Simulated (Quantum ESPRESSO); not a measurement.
# FeCo (Wairauite): parallel and opposed starts

Wanted: the moments of FeCo (Wairauite) and the energy of each order that was tried.

Program: Quantum ESPRESSO 7.5. Level of theory: PBE; plane waves with GBRV 1.5 PBE potentials, no spin-orbit coupling. Results are calculated unless marked as measured.

## Step 1: The structure

It takes space group Pm-3m (No. 221, cubic). The conventional cell has a = 2.857 Å, b = 2.857 Å, c = 2.857 Å, α = 90.00°, β = 90.00°, γ = 90.00°. Nearest to Fe lie 8 Co at 2.47 Å. Nearest to Co lie 8 Fe at 2.47 Å. Farther neighbours are not listed.

The cell comes from the Crystallography Open Database.

## Step 2: Run 1 (ferro ++)

The signs are those of the starting moments on the seeded atoms, the atoms that are given a moment.

pw.in reads:

```
&CONTROL
  calculation = 'scf'
  prefix = 'pwscf'
  outdir = './tmp'
  pseudo_dir = './pseudo'
  disk_io = 'nowf'
  tprnfor = .true.
  tstress = .true.
/
&SYSTEM
  ibrav = 0
  nat = 2
  ntyp = 2
  ecutwfc = 40
  ecutrho = 280
  nbnd = 26
  occupations = 'smearing'
  smearing = 'fd'
  degauss = 0.00734986
  nspin = 2
  starting_magnetization(1) = 0.175
  starting_magnetization(2) = 0.1176
/
&ELECTRONS
  conv_thr = 4d-09
  electron_maxstep = 150
  mixing_beta = 0.3
/
ATOMIC_SPECIES
Fe     55.8450 fe_pbe_v1.5.uspp.F.UPF
Co     58.9332 co_pbe_v1.2.uspp.F.UPF
CELL_PARAMETERS bohr
   5.3989475381    0.0000000000    0.0000000000
   0.0000000000    5.3989475381    0.0000000000
   0.0000000000    0.0000000000    5.3989475381
ATOMIC_POSITIONS crystal
Fe      0.5000000000    0.5000000000    0.5000000000
Co      0.0000000000    0.0000000000    0.0000000000
K_POINTS automatic
10 10 10 0 0 0
```

Command:

```console
$ OMP_NUM_THREADS=1 mpirun -n 2 pw.x -nk 2 -in pw.in > pw.out
```

The program printed:

```text
Program PWSCF v.7.5 starts

     Message from routine setup:
     using ibrav=0 with symmetry is DISCOURAGED, use correct ibrav instead

     K-points division:     npool     =       2
     Subspace diagonalization in iterative solution of the eigenvalue problem:

     G-vector sticks info
     --------------------
     sticks:   dense  smooth     PW     G-vecs:    dense   smooth      PW
     Sum         657     373    121                12533     5449    1021

     Using Slab Decomposition

     bravais-lattice index     =            0
     lattice parameter (alat)  =       5.3989  a.u.
     unit-cell volume          =     157.3719 (a.u.)^3
     number of atoms/cell      =            2
     number of atomic types    =            2
     number of electrons       =        33.00
     number of Kohn-Sham states=           26
     kinetic-energy cutoff     =      40.0000  Ry
     charge density cutoff     =     280.0000  Ry
     scf convergence threshold =      4.0E-09
     mixing beta               =       0.3000
     number of iterations used =            8  plain     mixing
     Exchange-correlation= SLA  PW   PBE  PBE
                           (   1   4   3   4   0   0   0)

     celldm(1)=   5.398948  celldm(2)=   0.000000  celldm(3)=   0.000000
     celldm(4)=   0.000000  celldm(5)=   0.000000  celldm(6)=   0.000000

     crystal axes: (cart. coord. in units of alat)
               a(1) = (   1.000000   0.000000   0.000000 )
               a(2) = (   0.000000   1.000000   0.000000 )
               a(3) = (   0.000000   0.000000   1.000000 )

     reciprocal axes: (cart. coord. in units 2 pi/alat)
               b(1) = (  1.000000  0.000000  0.000000 )
               b(2) = (  0.000000  1.000000  0.000000 )
               b(3) = (  0.000000  0.000000  1.000000 )

     PseudoPot. # 1 for Fe read from file:
     fe_pbe_v1.5.uspp.F.UPF
     Pseudo is Ultrasoft + core correction, Zval = 16.0
     Generated by new atomic code, or converted to UPF format
     Using radial grid of  861 points,  6 beta functions with:
                l(1) =   0
                l(2) =   0
                l(3) =   1
                l(4) =   1
                l(5) =   2
                l(6) =   2
     Q(r) pseudized with  8 coefficients,  rinner =    1.000   1.000   1.000
                                                       1.000   1.000

     PseudoPot. # 2 for Co read from file:
     co_pbe_v1.2.uspp.F.UPF
     Pseudo is Ultrasoft + core correction, Zval = 17.0
     Generated by new atomic code, or converted to UPF format
     Using radial grid of  863 points,  6 beta functions with:
                l(1) =   0
                l(2) =   0
                l(3) =   1
                l(4) =   1
                l(5) =   2
                l(6) =   2
     Q(r) pseudized with  8 coefficients,  rinner =    1.200   1.200   1.200
                                                       1.200   1.200

     atomic species   valence    mass     pseudopotential
     Fe               16.00    55.84500     Fe( 1.00)
     Co               17.00    58.93320     Co( 1.00)

     Starting magnetic structure
     atomic species   magnetization
     Fe              0.175
     Co              0.118

     48 Sym. Ops., with inversion, found

   Cartesian axes

     site n.     atom                  positions (alat units)
         1        Fe     tau(   1) = (   0.5000000   0.5000000   0.5000000  )
         2        Co     tau(   2) = (   0.0000000   0.0000000   0.0000000  )

     number of k points=    56  Fermi-Dirac smearing, width (Ry)=  0.0073
                       cart. coord. in units 2pi/alat
        k(    1) = (   0.0000000   0.0000000   0.0000000), wk =   0.0010000
        k(    2) = (   0.0000000   0.0000000   0.1000000), wk =   0.0060000
        k(    3) = (   0.0000000   0.0000000   0.2000000), wk =   0.0060000
        k(    4) = (   0.0000000   0.0000000   0.3000000), wk =   0.0060000
        k(    5) = (   0.0000000   0.0000000   0.4000000), wk =   0.0060000
        [... 51 further k-points ...]

     Dense  grid:    12533 G-vectors     FFT dimensions: (  30,  30,  30)

     Smooth grid:     5449 G-vectors     FFT dimensions: (  24,  24,  24)

     Check: negative core charge=   -0.000060
     Generating pointlists ...
     new r_m :   0.3572 (alat units)  1.9287 (a.u.) for type    1
     new r_m :   0.3572 (alat units)  1.9287 (a.u.) for type    2

     Initial potential from superposition of free atoms

     starting charge      31.0000, renormalised to      33.0000
     Starting wfcs are   26 randomized atomic wfcs

     Self-consistent Calculation

     iteration #  1     ecut=    40.00 Ry     beta= 0.30
     Davidson diagonalization with overlap
     ethr =  1.00E-02,  avg # of iterations =  3.5

     total energy              =    -540.70507463 Ry
     estimated scf accuracy    <      24.42029064 Ry

     total magnetization       =     1.34 Bohr mag/cell
     absolute magnetization    =     1.36 Bohr mag/cell

     iteration #  2     ecut=    40.00 Ry     beta= 0.30
     Davidson diagonalization with overlap
     ethr =  1.00E-02,  avg # of iterations =  2.9

     total energy              =    -547.35127684 Ry
     estimated scf accuracy    <      37.19681512 Ry

     total magnetization       =     0.67 Bohr mag/cell
     absolute magnetization    =     0.68 Bohr mag/cell

     iteration #  3     ecut=    40.00 Ry     beta= 0.30
     Davidson diagonalization with overlap
     ethr =  1.00E-02,  avg # of iterations =  2.2

     total energy              =    -547.86823397 Ry
     estimated scf accuracy    <       5.31202062 Ry

     total magnetization       =     3.14 Bohr mag/cell
     absolute magnetization    =     3.15 Bohr mag/cell

     [... further iterations left out ...]

     iteration # 19     ecut=    40.00 Ry     beta= 0.30
     Davidson diagonalization with overlap
     ethr =  3.03E-08,  avg # of iterations =  1.0

     total energy              =    -548.84790443 Ry
     estimated scf accuracy    <       0.00000140 Ry

     total magnetization       =     4.60 Bohr mag/cell
     absolute magnetization    =     4.89 Bohr mag/cell

     iteration # 20     ecut=    40.00 Ry     beta= 0.30
     Davidson diagonalization with overlap
     ethr =  4.26E-09,  avg # of iterations =  1.4

     total energy              =    -548.84790468 Ry
     estimated scf accuracy    <       0.00000018 Ry

     total magnetization       =     4.60 Bohr mag/cell
     absolute magnetization    =     4.89 Bohr mag/cell

     iteration # 21     ecut=    40.00 Ry     beta= 0.30
     Davidson diagonalization with overlap
     ethr =  5.34E-10,  avg # of iterations =  2.0

     total energy              =    -548.84790485 Ry
     estimated scf accuracy    <       0.00000009 Ry

     total magnetization       =     4.60 Bohr mag/cell
     absolute magnetization    =     4.88 Bohr mag/cell

     iteration # 22     ecut=    40.00 Ry     beta= 0.30
     Davidson diagonalization with overlap
     ethr =  2.80E-10,  avg # of iterations =  1.0

     Magnetic moment per site  (integrated on atomic sphere of radius R)
     atom   1 (R=0.357)  charge= 14.3490  magn=  2.8491
     atom   2 (R=0.357)  charge= 15.5371  magn=  1.8659

     End of self-consistent calculation

     Number of k-points >= 100: set verbosity='high' to print the bands.

     the Fermi energy is    17.7982 ev

!    total energy              =    -548.84790487 Ry
     estimated scf accuracy    <          1.6E-09 Ry
     smearing contrib. (-TS)   =      -0.00301044 Ry
     internal energy E=F+TS    =    -548.84489443 Ry

     The total energy is F=E-TS. E is the sum of the following terms:
     one-electron contribution =    -278.18763583 Ry
     hartree contribution      =     158.47494152 Ry
     xc contribution           =     -61.91613069 Ry
     ewald contribution        =    -367.21606943 Ry

     total magnetization       =     4.60 Bohr mag/cell
     absolute magnetization    =     4.89 Bohr mag/cell

     convergence has been achieved in  22 iterations

     Forces acting on atoms (cartesian axes, Ry/au):

     atom    1 type  1   force =     0.00000000    0.00000000    0.00000000
     atom    2 type  2   force =     0.00000000    0.00000000    0.00000000

     Total force =     0.000000     Total SCF correction =     0.000000

     Computing stress (Cartesian axis) and pressure

          total   stress  (Ry/bohr**3)                   (kbar)     P=      -23.05
  -0.00015667   0.00000000   0.00000000          -23.05        0.00        0.00
   0.00000000  -0.00015667   0.00000000            0.00      -23.05        0.00
   0.00000000   0.00000000  -0.00015667            0.00        0.00      -23.05

=------------------------------------------------------------------------------=
   JOB DONE.
=------------------------------------------------------------------------------=
```

Elapsed: 26 s, on 2 MPI ranks of Arm Neoverse V2, shared host; peak memory 0.18 GiB.

Spin moment in the atom's sphere by atom:

```csv
atom,spin moment in the atom's sphere (μB)
Fe1,2.85
Co2,1.87
```

Read from the output:

| Property | Result |
| --- | --- |
| smearing term TS | 0.04096 eV |
| pressure | -2.305 GPa |
| magnetization | 4.599 μB |
| absolute magnetization | 4.885 μB |
| final state | ferromagnetic |

## Step 3: Run 2, typed as antiferro q=(0,1/2,1/2) +−+−

This order needs a doubled cell of 4 atoms. The wavevector q is in fractions of the reciprocal vectors of the crystal's primitive cell, as the cells of these inputs are built from it; moments change sign between cells as cos(2π q·R).

pw.in reads:

```
&CONTROL
  calculation = 'scf'
  prefix = 'pwscf'
  outdir = './tmp'
  pseudo_dir = './pseudo'
  disk_io = 'nowf'
  tprnfor = .true.
  tstress = .true.
/
&SYSTEM
  ibrav = 0
  nat = 4
  ntyp = 4
  ecutwfc = 40
  ecutrho = 280
  nbnd = 43
  occupations = 'smearing'
  smearing = 'fd'
  degauss = 0.00734986
  nspin = 2
  starting_magnetization(1) = 0.175
  starting_magnetization(2) = -0.175
  starting_magnetization(3) = 0.1176
  starting_magnetization(4) = -0.1176
/
&ELECTRONS
  conv_thr = 8d-09
  electron_maxstep = 150
  mixing_beta = 0.3
/
ATOMIC_SPECIES
Fe1    55.8450 fe_pbe_v1.5.uspp.F.UPF
Fe2    55.8450 fe_pbe_v1.5.uspp.F.UPF
Co1    58.9332 co_pbe_v1.2.uspp.F.UPF
Co2    58.9332 co_pbe_v1.2.uspp.F.UPF
CELL_PARAMETERS bohr
   5.3989475381    0.0000000000    0.0000000000
   0.0000000000   10.7978950761    0.0000000000
   0.0000000000    5.3989475381    5.3989475381
ATOMIC_POSITIONS crystal
Fe1     0.5000000000    0.0000000000    0.5000000000
Fe2     0.5000000000    0.5000000000    0.5000000000
Co1     0.0000000000    0.0000000000    0.0000000000
Co2     0.0000000000    0.5000000000    0.0000000000
K_POINTS automatic
10 5 10 0 0 0
```

The program printed:

```text
[banner, memory and clock lines left out]
Program PWSCF v.7.5 starts

     Message from routine setup:
     using ibrav=0 with symmetry is DISCOURAGED, use correct ibrav instead

     bravais-lattice index     =            0
     lattice parameter (alat)  =       5.3989  a.u.
     unit-cell volume          =     314.7439 (a.u.)^3
     number of atoms/cell      =            4
     number of atomic types    =            4
     number of electrons       =        66.00
     number of Kohn-Sham states=           43
     kinetic-energy cutoff     =      40.0000  Ry
     charge density cutoff     =     280.0000  Ry
     scf convergence threshold =      8.0E-09
     mixing beta               =       0.3000
     number of iterations used =            8  plain     mixing
     Exchange-correlation= SLA  PW   PBE  PBE
                           (   1   4   3   4   0   0   0)

     celldm(1)=   5.398948  celldm(2)=   0.000000  celldm(3)=   0.000000
     celldm(4)=   0.000000  celldm(5)=   0.000000  celldm(6)=   0.000000

     crystal axes: (cart. coord. in units of alat)
               a(1) = (   1.000000   0.000000   0.000000 )
               a(2) = (   0.000000   2.000000   0.000000 )
               a(3) = (   0.000000   1.000000   1.000000 )

     reciprocal axes: (cart. coord. in units 2 pi/alat)
               b(1) = (  1.000000  0.000000  0.000000 )
               b(2) = (  0.000000  0.500000 -0.500000 )
               b(3) = (  0.000000  0.000000  1.000000 )

     PseudoPot. # 1 for Fe read from file:
     fe_pbe_v1.5.uspp.F.UPF
     Pseudo is Ultrasoft + core correction, Zval = 16.0

     PseudoPot. # 2 for Fe read from file:
     fe_pbe_v1.5.uspp.F.UPF
     Pseudo is Ultrasoft + core correction, Zval = 16.0

     PseudoPot. # 3 for Co read from file:
     co_pbe_v1.2.uspp.F.UPF
     Pseudo is Ultrasoft + core correction, Zval = 17.0

     PseudoPot. # 4 for Co read from file:
     co_pbe_v1.2.uspp.F.UPF
     Pseudo is Ultrasoft + core correction, Zval = 17.0

     atomic species   valence    mass     pseudopotential
     Fe1              16.00    55.84500     Fe( 1.00)
     Fe2              16.00    55.84500     Fe( 1.00)
     Co1              17.00    58.93320     Co( 1.00)
     Co2              17.00    58.93320     Co( 1.00)

     Starting magnetic structure
     atomic species   magnetization
     Fe1             0.175
     Fe2            -0.175
     Co1             0.118
     Co2            -0.118

      8 Sym. Ops., with inversion, found

   Cartesian axes

     site n.     atom                  positions (alat units)
         1        Fe1    tau(   1) = (   0.5000000   0.5000000   0.5000000  )
         2        Fe2    tau(   2) = (   0.5000000   1.5000000   0.5000000  )
         3        Co1    tau(   3) = (   0.0000000   0.0000000   0.0000000  )
         4        Co2    tau(   4) = (   0.0000000   1.0000000   0.0000000  )

     number of k points=   108  Fermi-Dirac smearing, width (Ry)=  0.0073

     Number of k-points >= 100: set verbosity='high' to print them.

     Dense  grid:    24989 G-vectors     FFT dimensions: (  30,  60,  45)

     Smooth grid:    10809 G-vectors     FFT dimensions: (  24,  45,  32)

     Check: negative core charge=   -0.000059
     Generating pointlists ...
     new r_m :   0.3572 (alat units)  1.9287 (a.u.) for type    1
     new r_m :   0.3572 (alat units)  1.9287 (a.u.) for type    2
     new r_m :   0.3572 (alat units)  1.9287 (a.u.) for type    3
     new r_m :   0.3572 (alat units)  1.9287 (a.u.) for type    4

     Initial potential from superposition of free atoms

     starting charge      62.0000, renormalised to      66.0000
     Starting wfcs are   52 randomized atomic wfcs

     Self-consistent Calculation

     iteration #  1     ecut=    40.00 Ry     beta= 0.30
     Davidson diagonalization with overlap
     ethr =  1.00E-02,  avg # of iterations =  2.7

     total energy              =   -1081.41839811 Ry
     estimated scf accuracy    <      48.79810480 Ry

     total magnetization       =     0.00 Bohr mag/cell
     absolute magnetization    =     2.65 Bohr mag/cell

     iteration #  2     ecut=    40.00 Ry     beta= 0.30
     Davidson diagonalization with overlap
     ethr =  1.00E-02,  avg # of iterations =  3.0

     total energy              =   -1094.79940015 Ry
     estimated scf accuracy    <      74.69697404 Ry

     total magnetization       =     0.00 Bohr mag/cell
     absolute magnetization    =     0.89 Bohr mag/cell

     [... further iterations left out ...]

     iteration # 30     ecut=    40.00 Ry     beta= 0.30
     Davidson diagonalization with overlap
     ethr =  1.61E-11,  avg # of iterations =  1.0

     total energy              =   -1097.60743272 Ry
     estimated scf accuracy    <          8.2E-09 Ry

     total magnetization       =    -0.00 Bohr mag/cell
     absolute magnetization    =     7.42 Bohr mag/cell

     iteration # 31     ecut=    40.00 Ry     beta= 0.30
     Davidson diagonalization with overlap
     ethr =  1.24E-11,  avg # of iterations =  1.0

     Magnetic moment per site  (integrated on atomic sphere of radius R)
     atom   1 (R=0.357)  charge= 14.3306  magn=  2.7575
     atom   2 (R=0.357)  charge= 14.3305  magn= -2.7577
     atom   3 (R=0.357)  charge= 15.5731  magn=  0.8317
     atom   4 (R=0.357)  charge= 15.5731  magn= -0.8340

     End of self-consistent calculation

     Number of k-points >= 100: set verbosity='high' to print the bands.

     the Fermi energy is    17.6005 ev

!    total energy              =   -1097.60743272 Ry
     estimated scf accuracy    <          7.2E-09 Ry
     smearing contrib. (-TS)   =      -0.01380134 Ry
     internal energy E=F+TS    =   -1097.59363138 Ry

     The total energy is F=E-TS. E is the sum of the following terms:
     one-electron contribution =    -556.57105266 Ry
     hartree contribution      =     317.07356016 Ry
     xc contribution           =    -123.66400002 Ry
     ewald contribution        =    -734.43213887 Ry

     total magnetization       =    -0.00 Bohr mag/cell
     absolute magnetization    =     7.42 Bohr mag/cell

     convergence has been achieved in  31 iterations

     Forces acting on atoms (cartesian axes, Ry/au):

     atom    1 type  1   force =     0.00000000    0.00000000    0.00000000
     atom    2 type  2   force =     0.00000000    0.00000000    0.00000000
     atom    3 type  3   force =     0.00000000    0.00000000    0.00000000
     atom    4 type  4   force =     0.00000000    0.00000000    0.00000000

     Total force =     0.000000     Total SCF correction =     0.000000

     Computing stress (Cartesian axis) and pressure

          total   stress  (Ry/bohr**3)                   (kbar)     P=      -56.31
  -0.00015542   0.00000000  -0.00000000          -22.86        0.00       -0.00
   0.00000000  -0.00049647  -0.00035195            0.00      -73.03      -51.77
  -0.00000000  -0.00035195  -0.00049647           -0.00      -51.77      -73.03
```

Wall time 4.9 min (2 MPI ranks); peak memory 0.41 GiB; 9.7 min of CPU time.

Spin moment in the atom's sphere by atom:

```csv
atom,spin moment in the atom's sphere (μB)
Fe1,2.76
Fe2,-2.76
Co3,0.83
Co4,-0.83
```

Read from the output:

```yaml
smearing_term_ts: 0.1878 eV
pressure: -5.631 GPa
magnetization: 0 μB
absolute_magnetization: 7.416 μB
final_state: antiferromagnetic
```

(Continued in part 2 of 2.)

[Logs and program files are shortened in this print: banners, set-up blocks, solver, clock and traceback lines can be left out without a mark of their own.]

[Logs are printed without paths, hosts, clocks, repeated set-up lines and the standing remarks that a program may print on its own settings, such as how far it seeks lower states.]

[Hosts, paths, dates, database ids (printed as entryN), source tags and the programs' standing remarks are cut or masked in the printed files.]

[Where a cell is said to come from a database of computed structures, the database is the Materials Project.]
